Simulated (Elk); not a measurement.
# Optical spectrum of KF (Carobbiite), level by level

How far do the settings move the optical read-outs of KF (Carobbiite)?

Main program and level: Elk 11.2.3 (patched build); DFT, LDA, all-electron APW+lo, Dirac cores, scalar-relativistic bands, independent-particle optical response without local fields.

Most raw output is cut from this account.

## 1. Starting point

The structure is cubic, space group Fm-3m (No. 225). Conventional cell: a = 5.344 Å, b = 5.344 Å, c = 5.344 Å, α = 90.00°, β = 90.00°, γ = 90.00°. Nearest to K lie 6 F at 2.67 Å. Nearest to F lie 6 K at 2.67 Å. Farther neighbours and most contacts between anions are not listed.

## 2. Ground state

First the ground state: is it a metal or has it a gap?

This step: DFT, LDA, all-electron APW+lo, Dirac cores, scalar-relativistic bands, ground state (Elk 11.2.3 (patched build)).

Input file elk.in:

```
tasks
  0
  120

xctype
  3

nempty
  12

lorbcnd
  .true.

rgkmax
  7.0

swidth
  0.0018375

maxscl
  100

epsengy
  1e-05

sppath
  './'

avec
  0.000000000000 5.049064746081 5.049064746081
  5.049064746081 0.000000000000 5.049064746081
  5.049064746081 5.049064746081 0.000000000000

atoms
  2
  'K.in'
  1
  0.000000000000 0.000000000000 0.000000000000   0.000 0.000 0.000
  'F.in'
  1
  0.500000000000 0.500000000000 0.500000000000   0.000 0.000 0.000

ngridk
  10 10 10
```

On the command line:

```
> OMP_NUM_THREADS=4 elk
```

Run time: 5.9 s. Hardware: 4 threads of Arm Neoverse V1, shared host; peak memory 0.06 GiB; 19 s of CPU time.

Numbers from this step:

```
total energy           : -700.1 Ha
Fermi energy           : -0.7489 eV
DOS at the Fermi level : 2.00e-9 states/eV/cell
gap on the k-mesh      : 5.816 eV
direct gap on the mesh : 5.816 eV
```

There is a gap, 5.82 eV on this mesh (points off the mesh can give less), so no carriers' term is needed.

## 3. Independent particles

With the density converged, the vertical transitions are summed over the zone.

This step: DFT, LDA, all-electron APW+lo, Dirac cores, scalar-relativistic bands, independent-particle optical response without local fields (Elk 11.2.3 (patched build)).

elk.in, as its differences from that of step 2:

```diff
@@ -1,4 +1,6 @@
 tasks
-  0
-  120
+  121
+
+optcomp
+  1 1
 
@@ -17,9 +19,7 @@
 swidth
-  0.0018375
+  0.0055124
 
-maxscl
-  100
-
-epsengy
-  1e-05
+wplot
+  400 100 0
+  0.0 0.58799
```

On the command line:

```
> OMP_NUM_THREADS=4 elk
```

Run time: 0.99 s. Hardware: 4 threads; peak memory 0.04 GiB; 3.8 s of CPU time.

Read-outs, printed or worked out from the files:

| Quantity | Value |
| --- | --- |
| electronic dielectric constant ε∞, mean over x, y and z (by symmetry where fewer were run) | 2.055 |
| main peak of Im epsilon, first axis | 9.957 eV |

The Im ε, E ∥ x has structure finer than the step of the table below, so its rows give means over 0.5 eV, whole bins alone (the curve runs from 0 to 16.0 eV). Peaks (eV: height): 9.96: 1.78, 11.84: 1.21, 13.48: 1.00, 14.20: 1.13, 15.28: 1.25.

Values under the direct gap are tails of Lorentzian lines. Im ε, E ∥ x against photon energy; means over each step:

photon energy (eV), Im ε, E ∥ x and a bar:
```
      0.5       0.00 
      1.0       0.00 
      1.5       0.00 
      2.0       0.00 
      2.5       0.01 
      3.0       0.01 
      3.5       0.01 
      4.0       0.01 
      4.5       0.02 
      5.0       0.03 #
      5.5       0.06 #
      6.0       0.24 ####
      6.5       0.37 #######
      7.0       0.51 #########
      7.5       0.60 ###########
      8.0       0.73 #############
      8.5       1.07 ####################
      9.0       1.26 #######################
      9.5       1.42 ##########################
     10.0       1.64 ##############################
     10.5       1.11 ####################
     11.0       0.55 ##########
     11.5       0.96 ##################
     12.0       1.11 ####################
     12.5       0.69 #############
     13.0       0.79 ##############
     13.5       0.92 #################
     14.0       0.93 #################
     14.5       0.85 ################
     15.0       0.93 #################
     15.5       0.87 ################
```

## 4. RPA with local fields

The induced potential is part of this response.

This step: DFT, LDA, all-electron APW+lo, Dirac cores, scalar-relativistic bands, RPA, optical limit (Elk 11.2.3 (patched build)).

elk.in, as its differences from that of step 3:

```diff
@@ -1,3 +1,9 @@
 tasks
-  121
+  320
+
+fxctype
+  1
+
+gmaxrf
+  2.0
```

On the command line:

```
> OMP_NUM_THREADS=4 elk
```

Wall time 60 s (4 threads); peak memory 0.06 GiB.

Numbers from this step:

```
electronic dielectric constant ε∞, mean over x, y and z (by symmetry where fewer were run) : 1.916
main peak of Im epsilon, first axis                                                        : 9.982 eV
```

The runs together. Im ε against photon energy; read off at these points:

```csv
photon energy (eV),base run,RPA with local fields
0.00,0,-
0.50,0.00107,9.6e-4
1.00,0.00218,0.00195
1.50,0.00337,0.00302
2.00,0.00471,0.00423
2.50,0.00625,0.00563
3.00,0.00813,0.00734
3.50,0.0105,0.00955
4.00,0.0138,0.0126
4.50,0.0188,0.0173
5.00,0.0278,0.0258
5.50,0.0531,0.0502
6.00,0.210,0.203
6.50,0.331,0.319
7.00,0.490,0.472
7.50,0.674,0.639
8.00,0.660,0.608
8.50,1.14,1.01
9.00,1.32,1.16
9.50,1.45,1.30
10.00,1.75,1.66
10.50,1.08,1.11
11.00,0.521,0.494
11.50,1.03,0.940
11.84,1.21,1.14
12.00,1.12,1.07
12.50,0.623,0.596
13.00,0.823,0.738
13.50,1.00,0.905
14.00,0.882,0.783
14.20,1.13,1.04
14.50,0.790,0.762
15.00,0.846,0.807
15.28,1.25,1.26
15.50,0.824,0.893
```

ε∞ goes from 2.06 to 1.92 and the main peak goes from 9.96 to 9.98 eV, at 9.6 times the base run's time with the bands' step included (this step alone took 60 s, against 0.99 s).

## 5. Bootstrap kernel

The bootstrap kernel takes its long-range strength from the dielectric function itself, with no typed parameter.

This step: DFT, LDA, all-electron APW+lo, Dirac cores, scalar-relativistic bands, linear-response TDDFT with the bootstrap kernel, optical limit (Elk 11.2.3 (patched build)).

elk.in, as its differences from that of step 4:

```diff
@@ -4,3 +4,3 @@
 fxctype
-  1
+  210
```

On the command line:

```
> OMP_NUM_THREADS=4 elk
```

Run time: 60 s. Hardware: 4 threads; peak memory 0.07 GiB; 3.9 min of CPU time.

Numbers from this step:

```
electronic dielectric constant ε∞, mean over x, y and z (by symmetry where fewer were run) : 2.358
main peak of Im epsilon, first axis                                                        : 8.293 eV
centre of weight of the strongest loss peak in the window                                  : 10.33 eV
```

The Im ε has structure finer than the step of the table below, so its rows give means over 0.5 eV, whole bins alone (the curve runs from 0.0400 to 16.0 eV). Peaks (eV: height): RPA with local fields 10.00: 1.66, 11.84: 1.14, 13.52: 0.909, 14.20: 1.04, 15.28: 1.26; bootstrap kernel 6.16: 1.45, 6.76: 1.98, 7.44: 2.15, 7.80: 2.30, 8.28: 2.74, 11.48: 1.43, 15.20: 1.31.

The runs together. The Im ε by photon energy; means over each step:

```
photon energy (eV)  RPA with local fields  bootstrap kernel
               0.5                 9.6e-4           0.00210
               1.0                0.00196           0.00431
               1.5                0.00303           0.00673
               2.0                0.00423           0.00953
               2.5                0.00564            0.0129
               3.0                0.00736            0.0173
               3.5                0.00958            0.0233
               4.0                 0.0127            0.0321
               4.5                 0.0174            0.0469
               5.0                 0.0263            0.0777
               5.5                 0.0555             0.195
               6.0                  0.231             0.932
               6.5                  0.357              1.38
               7.0                  0.492              1.56
               7.5                  0.563              1.91
               8.0                  0.673              2.17
               8.5                  0.950              2.46
               9.0                   1.12              2.31
               9.5                   1.27              2.01
              10.0                   1.53              1.69
              10.5                   1.11             0.897
              11.0                  0.521             0.704
              11.5                  0.885              1.33
              12.0                   1.06              1.15
              12.5                  0.659             0.748
              13.0                  0.708             0.978
              13.5                  0.834              1.06
              14.0                  0.837              1.07
              14.5                  0.816             0.892
              15.0                  0.889              1.09
              15.5                  0.913             0.796
```

Against “RPA with local fields”: ε∞ goes from 1.92 to 2.36 and the main peak, at 9.98 eV before, now lies at 8.29 eV, at about the same cost with the bands' step included (this step alone took 60 s, against 60 s).

## 6. Ground state with PBE

The potential changes, so the ground state is converged anew from the last density.

This step: DFT, PBE, all-electron APW+lo, Dirac cores, scalar-relativistic bands, ground state (Elk 11.2.3 (patched build)).

elk.in, as its differences from that of step 5:

```diff
@@ -1,15 +1,7 @@
 tasks
-  320
-
-fxctype
-  210
-
-gmaxrf
-  2.0
-
-optcomp
-  1 1
+  1
+  120
 
 xctype
-  3
+  20
 
@@ -25,7 +17,9 @@
 swidth
-  0.0055124
+  0.0018375
 
-wplot
-  400 100 0
-  0.0 0.58799
+maxscl
+  100
+
+epsengy
+  1e-05
```

On the command line:

```
> OMP_NUM_THREADS=4 elk
```

Elapsed: 7.3 s, on 4 threads; peak memory 0.07 GiB.

Numbers from this step:

| Item | Value |
| --- | --- |
| total energy | -702.1 Ha |
| Fermi energy | -0.3423 eV |
| gap on the k-mesh | 6.212 eV |
| direct gap on the mesh | 6.212 eV |

With PBE the gap on the mesh is 6.21 eV, against 5.82 eV in the first ground state.

## 7. Functional PBE

The cell stays as it is, so only the potential changes with the functional.

This step: DFT, PBE, all-electron APW+lo, Dirac cores, scalar-relativistic bands, independent-particle optical response without local fields (Elk 11.2.3 (patched build)).

elk.in, as its differences from that of step 6:

```diff
@@ -1,4 +1,6 @@
 tasks
-  1
-  120
+  121
+
+optcomp
+  1 1
 
@@ -17,9 +19,7 @@
 swidth
-  0.0018375
+  0.0055124
 
-maxscl
-  100
-
-epsengy
-  1e-05
+wplot
+  400 100 0
+  0.0 0.58799
```

On the command line:

```
> OMP_NUM_THREADS=4 elk
```

The job ended after 1.1 s (4 threads; peak memory 0.04 GiB; 4.1 s of CPU time).

Numbers from this step:

```
electronic dielectric constant ε∞, mean over x, y and z (by symmetry where fewer were run) : 1.988
main peak of Im epsilon, first axis                                                        : 10.29 eV
```

The Im ε has structure finer than the step of the table below, so its rows give means over 0.5 eV, whole bins alone (the curve runs from 0 to 16.0 eV). Peaks (eV: height): base run 9.96: 1.78, 11.84: 1.21, 13.48: 1.00, 14.20: 1.13, 15.28: 1.25; functional PBE 10.28: 1.72, 12.00: 1.18, 13.64: 0.978, 14.28: 1.05, 15.48: 1.00.

The runs together. Im ε against photon energy; means over each step:

| photon energy (eV) | base run | functional PBE |
| --- | --- | --- |
| 0.5 | 0.00107 | 9.1e-4 |
| 1.0 | 0.00219 | 0.00185 |
| 1.5 | 0.00338 | 0.00285 |
| 2.0 | 0.00471 | 0.00395 |
| 2.5 | 0.00626 | 0.00521 |
| 3.0 | 0.00815 | 0.00670 |
| 3.5 | 0.0106 | 0.00854 |
| 4.0 | 0.0139 | 0.0109 |
| 4.5 | 0.0190 | 0.0143 |
| 5.0 | 0.0283 | 0.0196 |
| 5.5 | 0.0585 | 0.0300 |
| 6.0 | 0.239 | 0.0705 |
| 6.5 | 0.370 | 0.259 |
| 7.0 | 0.510 | 0.400 |
| 7.5 | 0.596 | 0.453 |
| 8.0 | 0.735 | 0.626 |
| 8.5 | 1.07 | 0.766 |
| 9.0 | 1.26 | 1.06 |
| 9.5 | 1.42 | 1.28 |
| 10.0 | 1.64 | 1.43 |
| 10.5 | 1.11 | 1.52 |
| 11.0 | 0.551 | 0.774 |
| 11.5 | 0.964 | 0.759 |
| 12.0 | 1.11 | 1.11 |
| 12.5 | 0.691 | 0.814 |
| 13.0 | 0.790 | 0.718 |
| 13.5 | 0.921 | 0.874 |
| 14.0 | 0.926 | 0.832 |
| 14.5 | 0.852 | 0.836 |
| 15.0 | 0.926 | 0.650 |
| 15.5 | 0.873 | 0.885 |

ε∞ goes from 2.06 to 1.99 and the main peak goes from 9.96 to 10.3 eV, at about the same cost with the bands' step included (this step alone took 1.1 s, against 0.99 s).

## 8. Ground state with TB-mBJ

This step: DFT, mBJ, all-electron APW+lo, Dirac cores, scalar-relativistic bands, ground state (Elk 11.2.3 (patched build)).

elk.in, as its differences from that of step 7:

```diff
@@ -1,9 +1,10 @@
 tasks
-  121
-
-optcomp
-  1 1
+  1
+  120
 
 xctype
-  20
+  100 208 12
+
+metagga
+  .true.
 
@@ -19,7 +20,9 @@
 swidth
-  0.0055124
+  0.0018375
 
-wplot
-  400 100 0
-  0.0 0.58799
+maxscl
+  100
+
+epsengy
+  1e-05
```

On the command line:

```
> OMP_NUM_THREADS=4 elk
```

Run time: 20 s. Hardware: 4 threads; peak memory 0.14 GiB; 62 s of CPU time.

Numbers from this step:

| Item | Value |
| --- | --- |
| Fermi energy | 1.871 eV |
| gap on the k-mesh | 10.13 eV |
| direct gap on the mesh | 10.13 eV |

With TB-mBJ the gap on the mesh is 10.13 eV, against 5.82 eV in the first ground state.

## 9. Functional TB-mBJ

TB-mBJ opens gaps towards measured values at semilocal cost, and tends to narrow the bands.

This step: DFT, mBJ, all-electron APW+lo, Dirac cores, scalar-relativistic bands, independent-particle optical response without local fields (Elk 11.2.3 (patched build)).

elk.in, as its differences from that of step 8:

```diff
@@ -1,4 +1,6 @@
 tasks
-  1
-  120
+  121
+
+optcomp
+  1 1
 
@@ -20,9 +22,7 @@
 swidth
-  0.0018375
+  0.0055124
 
-maxscl
-  100
-
-epsengy
-  1e-05
+wplot
+  400 100 0
+  0.0 0.58799
```

On the command line:

```
> OMP_NUM_THREADS=4 elk
```

It took 1.1 s on 4 threads; peak memory 0.05 GiB.

Read-outs, printed or worked out from the files:

```
electronic dielectric constant ε∞, mean over x, y and z (by symmetry where fewer were run) : 1.614
main peak of Im epsilon, first axis                                                        : 13.07 eV
```

TB-mBJ gaps from this build of Elk lie 0.1 to 0.25 eV off published all-electron values in test cases.

The Im ε has structure finer than the step of the table below, so its rows give means over 0.5 eV, whole bins alone (the curve runs from 0 to 16.0 eV). Peaks (eV: height): base run 9.96: 1.78, 11.84: 1.21, 13.48: 1.00, 14.20: 1.13, 15.28: 1.25; functional TB-mBJ 13.08: 1.26.

The runs together. Table of Im ε by photon energy; means over each step:

| photon energy (eV) | base run | functional TB-mBJ |
| --- | --- | --- |
| 0.5 | 0.00107 | 2.8e-4 |
| 1.0 | 0.00219 | 5.7e-4 |
| 1.5 | 0.00338 | 8.7e-4 |
| 2.0 | 0.00471 | 0.00118 |
| 2.5 | 0.00626 | 0.00150 |
| 3.0 | 0.00815 | 0.00185 |
| 3.5 | 0.0106 | 0.00224 |
| 4.0 | 0.0139 | 0.00266 |
| 4.5 | 0.0190 | 0.00313 |
| 5.0 | 0.0283 | 0.00367 |
| 5.5 | 0.0585 | 0.00429 |
| 6.0 | 0.239 | 0.00503 |
| 6.5 | 0.370 | 0.00594 |
| 7.0 | 0.510 | 0.00706 |
| 7.5 | 0.596 | 0.00851 |
| 8.0 | 0.735 | 0.0105 |
| 8.5 | 1.07 | 0.0133 |
| 9.0 | 1.26 | 0.0177 |
| 9.5 | 1.42 | 0.0264 |
| 10.0 | 1.64 | 0.0597 |
| 10.5 | 1.11 | 0.171 |
| 11.0 | 0.551 | 0.304 |
| 11.5 | 0.964 | 0.508 |
| 12.0 | 1.11 | 0.737 |
| 12.5 | 0.691 | 1.07 |
| 13.0 | 0.790 | 1.22 |
| 13.5 | 0.921 | 1.18 |
| 14.0 | 0.926 | 0.995 |
| 14.5 | 0.852 | 0.807 |
| 15.0 | 0.926 | 0.752 |
| 15.5 | 0.873 | 0.426 |

ε∞ goes from 2.06 to 1.61 and the main peak, at 9.96 eV before, now lies at 13.1 eV, at 3.1 times the base run's time with the bands' step included (this step alone took 1.1 s, against 0.99 s).

## 10. RPA with local fields, TB-mBJ

This step: DFT, mBJ, all-electron APW+lo, Dirac cores, scalar-relativistic bands, RPA, optical limit (Elk 11.2.3 (patched build)).

elk.in, as its differences from that of step 9:

```diff
@@ -1,3 +1,9 @@
 tasks
-  121
+  320
+
+fxctype
+  1
+
+gmaxrf
+  2.0
```

On the command line:

```
> OMP_NUM_THREADS=4 elk
```

The job ended after 1.7 min (4 threads; peak memory 0.09 GiB).

Numbers from this step:

| Item | Value |
| --- | --- |
| electronic dielectric constant ε∞, mean over x, y and z (by symmetry where fewer were run) | 1.509 |
| main peak of Im epsilon, first axis | 13.37 eV |

TB-mBJ gaps from this build of Elk lie 0.1 to 0.25 eV off published all-electron values in test cases.

[end of part 1 of 2]

[Machine, clock and banner lines and Python warnings are left out of the logs.]

[Logs are printed without paths, hosts, clocks, repeated set-up lines and the standing remarks that a program may print on its own settings, such as how far it seeks lower states.]

[Hosts, paths, dates, database ids (printed as entryN), source tags and the programs' standing remarks are cut or masked in the printed files.]
